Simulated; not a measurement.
# Charge state 0 of V_Zn-H2 in ZnO (P6_3mc), part 2 of 2

How does the lattice of ZnO (P6_3mc) respond to V_Zn-H2 at charge 0, and which states lie at the filling edge? The model is a cell of 96 host atoms with 1 Zn taken out and 2 H put in.

Plane-wave PAW DFT, PBE; relaxation and single points of a defect supercell.

So far. Step 2 (Relaxation, PBE): Neighbours of the added atoms: H96: O12 0.98, H97 2.00, Zn30 2.45 Å; H97: O57 0.98, H96 2.00, Zn52 2.45 Å.

## 3. Levels and charges at this geometry

Level of this step: plane-wave PAW DFT, PBE; single point of a neutral defect supercell on the structure relaxed with PBE.

This run also reports how far each state near the gap is spread.

File q0.point/input.yaml:

```yaml
crystal:
  checkpoint: "../q0.relax_smeared.run"
  host: checkpoint
basis:
  ecutwfc: 420
  xc_grid: 2
hamiltonian:
  xc: pbe
kpoints:
  mp_grid: { grid: [1, 1, 1] }
scf:
  occupations: { method: fermi_dirac, width: 0.01 }
  max_iter: 80
output:
  forces: true
  eigenvalues: true
  charged_corrections:
    epsilon: [5.21, 5.21, 5.27]
    static_epsilon: [10.55, 10.55, 11.59]
    defect_position: [0.5, 0.333333, 0.499225]
  eigenstates: { localisation: true }
  populations: true
  band_densities: [{ bands: [v1, v1] }, { bands: [c1, c1] }]
  write_density: true
  write_potential: true
  volumetric_format: npy
checkpoint:
  read: "../q0.relax_smeared.run"
  write: "../q0.point.run"
  compress: false
  write_wavefunctions: false
  write_every: 100000
```

On the command line:

```sh
$ dft run input.yaml --threads 4 --pin off --max-ram 14131MiB --backend cpu --events-out ev --progress --plain --runs-dir out
```

Numbers of over 12 decimals in the logs are rounded to 6 here.

Log:

```text
[...]
crystal.checkpoint: the structure is that of <dir>, a `relax` run, at its step 6: its result, under pbe at a charge of 0 e; 97 atoms read, 0 with a starting moment; crystal.structure_sha256 for this input is
[...]
Crystal: 97 atoms, lattice volume = 1183.109 Å³
Basis set: ecut = 420 eV, 23045 PW (Γ), exchange–correlation on 160×160×144 points (8 copies of the dense FFT grid, shifted against one another)
Bands: 524, of which v1, the nominal top of the filled ones, is band 427 counted from 1 (426 counted from 0)
Symmetry: 1 space group operations
[...]
k-points: 1
[...]
Stability of the state it starts from, as read at its close in the unpolarized treatment: not read negative (Ritz values of 1 − χ₀K, real part plus size of imaginary part, from 1.0 to 1.5, by its mixing steps under no symmetry)
[...]
SCF iter   1: F=—  HF=-183279.980578 eV  |F-HF|=—  |Δ(HF+E_count)|=         —  Δρ=1.62e-6  dr2=4.38e-8  ethr=1.62e-11  ⟨swp⟩=4.0  Hψ=1289  notcnv=0
[...]
SCF iter   2: F=-183279.980578 eV  HF=-183279.980578 eV  |F-HF|=4.22e-9  |Δ(HF+E_count)|=   1.37e-9  Δρ=9.60e-7  dr2=1.99e-8  ethr=5.13e-12  ⟨swp⟩=9.0  Hψ=3731  notcnv=0
SCF 1 converged in 2 iterations: F = -183279.980578 eV  dr2 = 1.99e-8
[...]
SCF converged after 2 iterations
Free energy (F): -183279.980578 eV
[...]
Internal energy: -183279.980578 eV  (E = F + TS)
E sigma→0 (E₀):  -183279.980578 eV
Fermi energy:    6.986107 eV
[...]
--- Forces (eV/Å), atoms counted from 1 ---
  atom   1  Zn    -0.00012858    -0.00038094     0.00009853
  atom   2  Zn    -0.00004109    -0.00124331    -0.00013030
  [... 9 atoms left out ...]
  atom  12  O     -0.00001775    -0.00300252    -0.00085062
  [... 2 atoms left out ...]
  atom  15  Zn     0.00098459     0.00064072     0.00020571
  [... 41 atoms left out ...]
  atom  57  O     -0.00141416    -0.00202516    -0.00004399
  [... 8 atoms left out ...]
  atom  66  O      0.00009076     0.00049476     0.00099080
  [... 9 atoms left out ...]
  atom  76  Zn     0.00160617     0.00120435    -0.00109049
  atom  77  Zn    -0.00156347     0.00132065    -0.00113528
  [... 4 atoms left out ...]
  atom  82  O     -0.00017797     0.00311304    -0.00255638
  [... 2 atoms left out ...]
  atom  85  Zn    -0.00009355    -0.00176767     0.00159085
  [... 10 atoms left out ...]
  atom  96  H     -0.00614148    -0.00048075     0.00004955
  atom  97  H      0.00744511    -0.00206560     0.00018271
  max |Σ_I F_I| component: 1.27e-4 eV/Å
--- Band table (eV) ---
[...]
--- Löwdin populations: 97 sites ---
  site symbol       q [e]
     0     Zn     10.5773
     1     Zn     10.5769
  [... 9 atoms left out ...]
    11      O      6.9884
  [... 2 atoms left out ...]
    14     Zn     10.5772
  [... 41 atoms left out ...]
    56      O      6.9884
  [... 8 atoms left out ...]
    65      O      7.2294
  [... 9 atoms left out ...]
    75     Zn     10.5801
    76     Zn     10.5801
  [... 4 atoms left out ...]
    81      O      7.2269
  [... 2 atoms left out ...]
    84     Zn     10.5785
  [... 10 atoms left out ...]
    95      H      0.6217
    96      H      0.6217
  spilling = 0.009601 (of n_electrons = 854.000000)
--- Band densities, each state counted as filled ---
  window                                       electrons  max residual (eV)  cut levels
  bands: [v1, v1]                               2.000000             1.0e-9           0
  bands: [c1, c1]                               2.000000             1.9e-5           0
```

Run time: 19 s. Hardware: 4 threads of Arm Neoverse V2, shared host; peak memory 1.8 GiB.

From eigenstates.tsv, first k-point; energies on the run's zero. The participation number counts the atoms that a state is spread over, of 97; bands count from 0.

| spin | band | energy (eV) | occupation | participation | largest share on | share |
| --- | --- | --- | --- | --- | --- | --- |
| both | 421 | 6.265 | 2.00 | 39.9 | O66 | 0.07 |
| both | 422 | 6.265 | 2.00 | 36.6 | O66 | 0.11 |
| both | 423 | 6.309 | 2.00 | 19.9 | O82 | 0.19 |
| both | 424 | 6.540 | 2.00 | 47.9 | O66 | 0.08 |
| both | 425 | 6.596 | 2.00 | 71.4 | O66 | 0.03 |
| both | 426 | 6.603 | 2.00 | 55.8 | O82 | 0.07 |
| both | 427 | 7.365 | 0.00 | 95.4 | Zn2 | 0.01 |
| both | 428 | 9.945 | 0.00 | 81.4 | Zn3 | 0.02 |
| both | 429 | 9.979 | 0.00 | 82.0 | Zn63 | 0.02 |
| both | 430 | 10.278 | 0.00 | 59.9 | Zn14 | 0.04 |
| both | 431 | 10.286 | 0.00 | 61.7 | Zn1 | 0.03 |

Under PBE at the zone centre alone, the highest filled state is spread over 56 of 97 atoms, and the lowest empty one, 0.76 eV above it, is spread over 95 of 97 atoms.

Valence electrons by atom (Löwdin), nearest atoms first, with the excess over far atoms of the same element, which can also hold differences between inequivalent host sites (the log counts sites from 0):

| atom | distance from the centre (Å) | electrons | excess |
| --- | --- | --- | --- |
| H96 | 1.10 | 0.622 | - |
| H97 | 1.11 | 0.622 | - |
| O82 | 1.98 | 7.227 | -0.022 |
| O66 | 2.01 | 7.229 | -0.020 |
| O12 | 2.06 | 6.988 | -0.261 |
| O57 | 2.06 | 6.988 | -0.261 |
| Zn85 | 3.14 | 10.579 | 0.000 |
| Zn76 | 3.21 | 10.580 | 0.001 |

Smooth density of the highest filled band in the ac plane at fractional y = 0.333, through the centre, with atoms of Zn and O and H within 0.45 Å of it.

Ten steps, logarithmic in the rise over the least value, from '_' (0.00 Å⁻³) to '@' (0.14 Å⁻³), each cell a mean:
```
++::____________::++**==--....++**==____________..--++::..____--
________________::==**##++::____..______________..--++++--..____
____________________::++--..________________________..--::______
________________________________________________________________
__________________..::::..__..::::..________________....________
________________::==##%%++..==++==::____________..--****::__....
--::..__________..--****--::++%%##--..____________::++++::__--++
**++::______________....__..--##@@%%==..__________________..--++
::--..______________________..**%%##==..____________________..__
____________________________..::----::__________________________
..____________________________________________________________..
++--________________..______________________________..________==
==::______________::--..__________________________::--::..____--
__________________::--::..________..______________::====::______
____________________....______________________________::..______
________________________________________________________________
____________________________________________________....________
__________________::++++::__....__________________--++++::____..
--....____________::++++::__::==--::..____________::====..__::==
++==::______________________--++**++::______________________::==
::::..__________________________----..__________________________
________________________________________________________________
..______________________________....__________________________..
**--____________..::::..____..**##==..____________....______..++
```
Columns run along a (11.4 Å), rows up along c (10.6 Å). Atoms in or near the plane, at fractional coordinates: Zn at (0.34, 0.24), Zn at (0.00, 0.50), O at (0.00, 0.19), O at (0.33, 0.44), Zn at (0.34, 0.75), Zn at (0.00, 0.00), O at (0.00, 0.69), O at (0.33, 0.94), Zn at (0.83, 0.25), O at (0.50, 0.19), O at (0.84, 0.44), Zn at (0.83, 0.75), Zn at (0.50, 0.99), O at (0.50, 0.69) and more.

Smooth density of the lowest empty band in the ac plane at fractional y = 0.333, through the centre, with atoms of Zn and O and H within 0.45 Å of it.

Ten steps, logarithmic in the rise over the least value, from '_' (-0.23 × 1e-2 Å⁻³) to '@' (3.81 × 1e-2 Å⁻³), each cell a mean:
```
--++++++++++++====**%%##++====--::==++++++++++====++####++======
++++++++++++======**%%##++==++++++++++++++++++====**%%%%**==++++
++++++++++++++======++======++++++++++++++++++======++++====++++
++++++++++++++++++====================++++++++++++==========++++
====++++++++++++++++====++++==========++++++++++++++====++++====
======++++++++++**++====++====****++====++++++++++++..::++++====
%%**====++++++++++++========++@@@@##======++++++++++----======##
%%**======++++++++++++++++====####**======++++++++++++++++==++##
++======++++++++++++++++++==================++++++++++++++====++
====++++++++++++++++++++++++============++++++++++++++++++++====
==++++++++++++++++========++++++++++++++++++++++++========++++++
__==++++++++++++==========++++++++++++++++++++++============++--
--++++++++++++====++####++++++++++++++++++++++====++##%%++======
++++++++++++======**%%##++==++++++++++++==========++##%%**====++
++++++++++++========++++======++++++++++++++++======++++====++++
++++++++++++++++====================++++++++++++++==========++++
====++++++++++++++++++==++++==========++++++++++++++====++++====
======++++++++++++++----++++==========++++++++++++++::::++++====
%%**====++++++++++++----======####**====++++++++++++----======##
%%##======++++++++++++++++==++##%%**======++++++++++++++++==++##
++======++++++++++++++++++====++++======++++++++++++++++++====++
====++++++++++++++++++++++============++++++++++++++++++++++====
==++++++++++++++==========++++++==++++++++++++++++========++++++
__==++++++++++++====++======++--::==++++++++++++============++--
```
Columns run along a (11.4 Å), rows up along c (10.6 Å). Atoms in or near the plane, at fractional coordinates: Zn at (0.34, 0.24), Zn at (0.00, 0.50), O at (0.00, 0.19), O at (0.33, 0.44), Zn at (0.34, 0.75), Zn at (0.00, 0.00), O at (0.00, 0.69), O at (0.33, 0.94), Zn at (0.83, 0.25), O at (0.50, 0.19), O at (0.84, 0.44), Zn at (0.83, 0.75), Zn at (0.50, 0.99), O at (0.50, 0.69) and more.

Valence density in the ac plane at fractional y = 0.333, through the centre, with atoms of Zn and O and H within 0.45 Å of it. It is the smooth field of the valence electrons, not physical close to the nuclei.

Ten steps, logarithmic in the rise over the least value, from '0' (0 e/Å³) to '9' (30 e/Å³), each cell a mean:
```
85200000246542379620000024654237
32100000256642233210000024664212
00000000134431000000000013443100
00000000012210000000000001221000
00000000124431000000000013542100
32100000159952223210000026995212
64200000148852356420000015884235
65200000013322466520000002332246
43100000000001244310000000000124
21100000000000011100000000000012
53100000000000000000000000000124
97200000123221000000000012232148
85200000246543100000000014554237
32100000256642000000000024664212
00000000134421000000000013443100
00000000012210000000000001221000
00000000024421000000000013552100
32100000159852122210000025995212
64200000158852355420000015884235
65200000023322466520000002331246
43100000001101245310000000000124
21100000000000122110000000000012
53100000000000244310000000000124
97200000122221489620000012222148
```
Columns run along a (11.4 Å), rows up along c (10.6 Å). Atoms in or near the plane, at fractional coordinates: Zn at (0.34, 0.24), Zn at (0.00, 0.50), O at (0.00, 0.19), O at (0.33, 0.44), Zn at (0.34, 0.75), Zn at (0.00, 0.00), O at (0.00, 0.69), O at (0.33, 0.94), Zn at (0.83, 0.25), O at (0.50, 0.19), O at (0.84, 0.44), Zn at (0.83, 0.75), Zn at (0.50, 0.99), O at (0.50, 0.69) and more.

## 4. Another attempt

The same state is set up once more, with less care.

File q0.try0/input.yaml:

```yaml
crystal:
  lattice:
    - [9.83804582, 5.67999829, 0.0]
    - [-9.83804572, 5.67999846, 0.0]
    - [0.0, 0.0, 10.58613899]
  atoms:
    - { symbol: Zn, position: [4.641e-05, 0.16669737, 0.24939221] }
    - { symbol: Zn, position: [0.16653885, -0.00031153, 0.24864663] }
[... 9 atom lines left out ...]
    - { symbol: O, position: [0.33030458, 0.33737716, 0.43774842] }
[... 2 atom lines left out ...]
    - { symbol: Zn, position: [0.33681307, 0.33321937, 0.74782458] }
[... 41 atom lines left out ...]
    - { symbol: O, position: [0.50425, 0.16348893, 0.43769983] }
[... 2 atom lines left out ...]
    - { symbol: Zn, position: [0.50007103, 0.16998422, 0.74782118] }
[... 5 atom lines left out ...]
    - { symbol: O, position: [0.49604738, 0.3292116, 0.68880216] }
[... 6 atom lines left out ...]
    - { symbol: Zn, position: [0.66681303, 0.49995743, 0.25267844] }
[... 2 atom lines left out ...]
    - { symbol: Zn, position: [0.66533854, 0.65909607, 0.49746083] }
    - { symbol: Zn, position: [0.82595809, 0.49849633, 0.49746556] }
[... 4 atom lines left out ...]
    - { symbol: O, position: [0.66410971, 0.49725099, 0.4361246] }
[... 2 atom lines left out ...]
    - { symbol: Zn, position: [0.6600641, 0.49321595, 0.74066573] }
[... 10 atom lines left out ...]
    - { symbol: H, position: [0.41593225, 0.3508918, 0.47356999] }
    - { symbol: H, position: [0.51782694, 0.24918247, 0.47342359] }
  host:
    repeats: [2, 2, 2]
    atoms:
      - { symbol: Zn, position: [0.0, 0.33333333, 0.49844904] }
      - { symbol: Zn, position: [0.33333333, 0.0, 0.49844904] }
      # ... 10 more atoms of the perfect host
basis:
  ecutwfc: 420
  xc_grid: 2
hamiltonian:
  xc: pbe
  hubbard: { sites: [{ species: H, l: p, u_eff: 40.0 }] }
kpoints:
  mp_grid: { grid: [1, 1, 1] }
scf:
  occupations: { method: fermi_dirac, width: 0.01 }
  max_iter: 50
output:
  forces: true
  eigenvalues: true
  charged_corrections:
    epsilon: [5.21, 5.21, 5.27]
    static_epsilon: [10.55, 10.55, 11.59]
    defect_position: [0.5, 0.333333, 0.499225]
```

Log:

```text
Error: inconsistent input (hamiltonian.hubbard.sites[].l, hamiltonian.hubbard.sites[].shell): the file of H doesn't list 2p, and it can't be added: PBE doesn't bind the shell 2p of the free atom, whose level lies at +0.31 eV. [...]
```

The job ended after 0.06 s (4 threads; peak memory 0.078 GiB).

The input was rejected at the start.

The program's message: “Error: inconsistent input (hamiltonian.hubbard.sites[].l, hamiltonian.hubbard.sites[].shell): the file of H doesn't list 2p, and it can't be added: PBE doesn't bind the shell 2p of the free atom, whos …”

The fault put into the input: an enormous or negative U.

What was changed: hamiltonian.hubbard = {"sites": [{"species": "H", "l": "p", "u_eff": 40.0}]}.

From the caveats of place-levels on the PBE run of this state at the zone centre alone, each cut to its opening words:

- charge 0: its only k-point is the zone centre, where a defect's energies can be off by tenths of an eV or more
- charge 0: its displacements don't fall off away from the defect: farther atoms stand 0.014 Å off the host's places

## 5. Outcome

| Item | Value |
| --- | --- |
| charge | 0 |
| total moment | none, the run has no spin polarisation |
| energy gained in the first finished relaxation of this state as set up | 1.96 eV, from the start as set up |
| largest displacement from the places given at the start | 0.22 Å |
| atoms nearest to the centre | H 1.10, H 1.11, O 1.98, O 2.01, O 2.06, O 2.06 Å |
| highest filled state at the first k-point | spread over 56 of 97 atoms |
| lowest empty state at the first k-point | 0.76 eV above it, spread over 95 of 97 atoms |

At charge 0 the cell relaxes by 1.96 eV from its start (a figure that depends in part on that start) in its first finished relaxation; after the last one (PBE) atoms stand up to 0.22 Å from the places given at the start; at the first k-point the highest filled state is spread over 56 of 97 atoms and the lowest empty one lies 0.76 eV above it. place-levels (PBE) holds charge 0 at 0 μB (lowest) and 2 μB (0.74 eV over the lowest). The energy fell by 1.959 eV from the randomly displaced start; against the sites as typed, H97 ends farthest off, by 0.22 Å, once the mean shift is taken out. Limits: sampling at the zone centre alone can move energies of charged and open-shell states by tenths of an eV or more in cells of this size; PBE makes the gap too small and tends to spread out bound carriers.

[Logs are printed without paths, hosts, clocks, repeated set-up lines and the standing remarks that a program may print on its own settings, such as how far it seeks lower states.]

[Hosts, paths, dates, database ids (printed as entryN), source tags and the programs' standing remarks are cut or masked in the printed files.]

[A defect's name tells the site on which it was built; relaxed atoms can leave that site.]

[For some hosts the program warned that the k-mesh of the response run may be too coarse for force constants and the static dielectric constant; such warnings are not shown here.]
